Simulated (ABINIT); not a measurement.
**AlP (F-43m): G0W0 with ABINIT, start to end**

Aim: the G0W0 gap of AlP (F-43m) on PBE, step by step.

Calculated with ABINIT 10.8.3; PBE and many-body steps on it, plane waves.

**1. The structure**

It takes space group F-43m (No. 216, cubic). Conventional cell: a = 5.473 Å, b = 5.473 Å, c = 5.473 Å, α = 90.00°, β = 90.00°, γ = 90.00°. Nearest to Al lie 4 P at 2.37 Å. Nearest to P lie 4 Al at 2.37 Å. Farther neighbours are not listed.

The cell and positions are those that the Materials Project relaxed with its own functionals (PBE, PBE+U or r2SCAN), kept fixed.

**2. Ground state**

This step: ABINIT 10.8.3; DFT, PBE, plane waves, norm-conserving pseudopotentials.

The ground-state density comes first.

File run.abi:

```
acell 3*1.0 Angstrom
rprim 
  -0.000000000000 2.736483713000 2.736483713000
  2.736483713000 -0.000000000000 2.736483713000
  2.736483713000 2.736483713000 -0.000000000000
ntypat 2
znucl 13 15
natom 2
typat 1 2
xred 
  0.000000000000 0.000000000000 0.000000000000
  0.750000000000 0.750000000000 0.750000000000
pp_dirpath "pseudos"
pseudos "Al.upf, P.upf"
ecut 18
ngkpt 6 6 6
nshiftk 1
shiftk 0 0 0
kptopt 1
chksymbreak 0
nband 9
occopt 1
tolvrs 1e-10
nstep 60
prtwf 0
optforces 0
optstress 0
indata_prefix "in"
outdata_prefix "out"
tmpdata_prefix "tmp"
```

Launch:

```
> OMP_NUM_THREADS=1 mpirun -n 8 abinit run.abi > log
```

Numbers of over 12 decimals in the logs are rounded to 6 here.

The program printed:

```text
.Version 10.8.3 of ABINIT. v10.8.2 released Aug 2026.

 Symmetries : space group F-4 3 m (#216); Bravais cF (face-center cubic)
================================================================================
 Values of the parameters that define the memory need of the present run
     intxc =       0    ionmov =       0      iscf =       7    lmnmax =       6
     lnmax =       6     mgfft =      30  mpssoang =       3    mqgrid =    3001
     natom =       2  nloc_mem =       1    nspden =       1   nspinor =       1
    nsppol =       1      nsym =      24    n1xccc =    2501    ntypat =       2
    occopt =       1   xclevel =       2
-    mband =           9        mffmem =           1         mkmem =           2
       mpw =        1018          nfft =       27000          nkpt =          16
================================================================================
  Rough estimation (10% accuracy) of disk space for files :
================================================================================

--------------------------------------------------------------------------------
------------- Echo of variables that govern the present computation ------------
--------------------------------------------------------------------------------
 -outvars: echo values of preprocessed input variables --------
            acell      1.8897261259E+00  1.8897261259E+00  1.8897261259E+00 Bohr

      chksymbreak           0
             ecut      1.80000000E+01 Hartree
-          fftalg         312

              ixc     -101130
              kpt      0.00000000E+00  0.00000000E+00  0.00000000E+00
                       1.66666667E-01  0.00000000E+00  0.00000000E+00
                       3.33333333E-01  0.00000000E+00  0.00000000E+00
                       5.00000000E-01  0.00000000E+00  0.00000000E+00
                       1.66666667E-01  1.66666667E-01  0.00000000E+00
                       3.33333333E-01  1.66666667E-01  0.00000000E+00
                       5.00000000E-01  1.66666667E-01  0.00000000E+00
                      -3.33333333E-01  1.66666667E-01  0.00000000E+00
                      -1.66666667E-01  1.66666667E-01  0.00000000E+00
   [... 5 further rows ...]
                      -3.33333333E-01  3.33333333E-01  1.66666667E-01
                      -3.33333333E-01  5.00000000E-01  1.66666667E-01
         kptrlatt        6    0    0      0    6    0      0    0    6
          kptrlen      4.38791275E+01
P           mkmem           2
            natom           2
            nband           9
            ngfft          30      30      30
             nkpt          16
            nstep          60
             nsym          24
           ntypat           2
              occ      2.000000  2.000000  2.000000  2.000000  0.000000  0.000000
[...]
optforces           0
        optstress           0
            prtwf           0
            rprim     -0.0000000000E+00  2.7364837130E+00  2.7364837130E+00
[...]
spgroup         216

           tolvrs      1.00000000E-10

             xred      0.0000000000E+00  0.0000000000E+00  0.0000000000E+00
[...]
znucl       13.00000   15.00000

================================================================================

 chkinp: Checking input parameters for consistency.

================================================================================
== DATASET  1 ==================================================================
-   mpi_nproc: 8, omp_nthreads: 1 (-1 if OMP is not activated)

--- !DatasetInfo
iteration_state: {dtset: 1, }
dimensions: {natom: 2, nkpt: 16, mband: 9, nsppol: 1, nspinor: 1, nspden: 1, mpw: 1018, }
cutoff_energies: {ecut:  18.0, pawecutdg:  -1.0, }
electrons: {nelect:   8.00000000E+00, charge:   0.00000000E+00, occopt:   1.00000000E+00, tsmear:   1.00000000E-02, }

 Real(R)+Recip(G) space primitive vectors, cartesian coordinates (Bohr,Bohr^-1):
 R(1)=  0.0000000  5.1712048  5.1712048  G(1)= -0.0966893  0.0966893  0.0966893
 R(2)=  5.1712048  0.0000000  5.1712048  G(2)=  0.0966893 -0.0966893  0.0966893
 R(3)=  5.1712048  5.1712048  0.0000000  G(3)=  0.0966893  0.0966893 -0.0966893
 Unit cell volume ucvol=  2.7657008E+02 bohr^3
 Angles (23,13,12)=  6.00000000E+01  6.00000000E+01  6.00000000E+01 degrees

 getcut: wavevector=  0.0000  0.0000  0.0000  ngfft=  30  30  30
         ecut(hartree)=     18.000   => boxcut(ratio)=   2.15028

--- Pseudopotential description ------------------------------------------------
- Al Generated using ONCVPSP code by D. R. Hamann
- 13.00000   3.00000  171031                  znucl, zion, pspdat
12 -101130 2 -1 1876                          pspcod,pspxc,lmax,lloc,mmax
     nproj     2     2     2
  pspatm : epsatm=    4.08140545
         --- l  ekb(1:nproj) -->
[...]
pspatm: atomic psp has been read  and splines computed

- P Generated using ONCVPSP code by D. R. Hamann
- 15.00000   5.00000  171031                  znucl, zion, pspdat
12 -101130 2 -1 1298                          pspcod,pspxc,lmax,lloc,mmax
     nproj     2     2     2
  pspatm : epsatm=    8.05910421
         --- l  ekb(1:nproj) -->
[...]
2   -3.154982   -0.827415
 pspatm: atomic psp has been read  and splines computed

   9.71240773E+01                                ecore*ucvol(ha*bohr**3)
--------------------------------------------------------------------------------

_setup2: Arith. and geom. avg. npw (full set) are    1007.847    1007.817

================================================================================

--- !BeginCycle
iteration_state: {dtset: 1, }
solver: {iscf: 7, nstep: 60, nline: 4, wfoptalg: 0, }
tolerances: {tolvrs: 1.00E-10, }

     iter   Etot(hartree)      deltaE(h)  residm     vres2
 ETOT  1  -9.271595    -9.272E+00 2.919E-02 3.310E+01
 ETOT  2  -9.287812    -1.622E-02 1.366E-03 1.595E+00
 ETOT  3  -9.288314    -5.019E-04 4.951E-04 1.189E-02
 ETOT  4  -9.288316    -1.892E-06 6.503E-05 9.839E-04
 ETOT  5  -9.288316    -1.088E-07 3.692E-05 4.285E-05
 ETOT  6  -9.288316    -3.505E-09 8.084E-05 2.728E-07
 ETOT  7  -9.288316    -2.047E-11 1.120E-05 4.872E-09
 ETOT  8  -9.288316    -3.926E-13 9.513E-05 2.872E-10
 ETOT  9  -9.288316    -8.882E-15 1.164E-05 5.557E-12

 At SCF step    9       vres2   =  5.56E-12 < tolvrs=  1.00E-10 =>converged.

--- !ResultsGS
iteration_state: {dtset: 1, }
comment   : Summary of ground state results
lattice_vectors:
- [ -0.0000000,   5.1712048,   5.1712048, ]
- [  5.1712048,  -0.0000000,   5.1712048, ]
- [  5.1712048,   5.1712048,  -0.0000000, ]
lattice_lengths: [   7.31319,    7.31319,    7.31319, ]
lattice_angles: [ 60.000,  60.000,  60.000, ] # degrees, (23, 13, 12)
lattice_volume:   2.7657008E+02
convergence: {deltae: -8.882E-15, res2:  5.557E-12, residm:  1.164E-05, diffor:  0.000E+00, }
etotal    :  -9.28831606E+00
entropy   :   0.00000000E+00
fermie    :   1.38700352E-01
cartesian_stress_tensor: null
pressure_GPa: null
xred      :
- [  0.0000E+00,   0.0000E+00,   0.0000E+00, Al]
- [  7.5000E-01,   7.5000E-01,   7.5000E-01,  P]
cartesian_forces: null
force_length_stats: {min: null, max: null, mean: null, }

 Integrated electronic density in atomic spheres:
 ------------------------------------------------
 Atom  Sphere_radius  Integrated_density
    1        2.00000          0.92277139
    2        2.00000          2.87110995
================================================================================

 ----iterations are completed or convergence reached----

 Mean square residual over all n,k,spin=   13.520E-08; max=  11.636E-06
 reduced coordinates (array xred) for    2 atoms
       0.000000000000      0.000000000000      0.000000000000
       0.750000000000      0.750000000000      0.750000000000
 rms dE/dt=  0.0000E+00; max dE/dt=  0.0000E+00; dE/dt below (all hartree)
    1       0.000000000000      0.000000000000      0.000000000000
    2       0.000000000000      0.000000000000      0.000000000000

 cartesian coordinates (angstrom) at end:
    1      0.000000     0.000000     0.000000
    2      4.104726     4.104726     4.104726
 length scales=  1.889726125908  1.889726125908  1.889726125908 bohr
              =  1.000000000000  1.000000000000  1.000000000000 angstroms
 prteigrs : about to open file out_EIG
 Fermi (or HOMO) energy (hartree) =   0.13870   Average Vxc (hartree)=  -0.33197
 Eigenvalues (hartree) for nkpt=  16  k points:
 kpt#   1, nband=  9, wtk=  0.00463, kpt=  0.0000  0.0000  0.0000 (reduced coord)
  -0.28277    0.13870    0.13870    0.13870    0.25714    0.30584    0.30584    0.30584
   0.46234
 prteigrs : prtvol=0 or 1, do not print more k-points.

--- !EnergyTerms
iteration_state     : {dtset: 1, }
comment             : Components of total free energy in Hartree
kinetic             :  3.38843243021804E+00
hartree             :  9.28254926937719E-01
xc                  : -3.14767749432596E+00
Ewald energy        : -8.69929725170264E+00
psp_core            :  3.51173475061541E-01
local_psp           : -3.51365468136578E+00
non_local_psp       :  1.40445253810723E+00
total_energy        : -9.28831605706986E+00
total_energy_eV     : -2.52747955803675E+02
band_energy         : -1.92329698213354E-01

== END DATASET(S) ==============================================================
================================================================================

 -outvars: echo values of variables after computation  --------
           etotal     -9.2883160571E+00
            nband           9
             nkpt          16
          spgroup         216
 [... the other variables as echoed above ...]

 Calculation completed.
```

Wall time 3.8 s (8 MPI ranks of Arm Neoverse N1, shared host); peak memory 0.46 GiB.

This step gave:

```yaml
total_energy: -252.7480 eV
gap: 1.588 eV
k_of_the_valence_top: 0, 0, 0
k_of_the_conduction_bottom: 0.5, 0.5, 0
least_direct_gap: 3.223 eV
```

The gap is indirect, with the least direct gap 1.64 eV higher.

(Part 1 of 3 ends here.)

[Paths, hosts, dates, memory and timing lines, banners, echoed tables and standing remarks are left out of the program output.]

[Logs are printed without paths, hosts, clocks, repeated set-up lines and the standing remarks that a program may print on its own settings, such as how far it seeks lower states.]

[Runs of the session that timed out or met a known fault of the program may be left out.]

[Hosts, paths, dates, database ids (printed as entryN), source tags and the programs' standing remarks are cut or masked in the printed files.]

[G0W0 gaps are taken among the corrected bands and points alone; a level outside them can change the order at an edge.]

[Where the unnamed code stands beside ABINIT at settings called matched, ABINIT's density can come from a denser mesh and the files from another edition; pairs whose starting gaps differed by over 0.03 eV were left out, so agreement reads better than it is.]
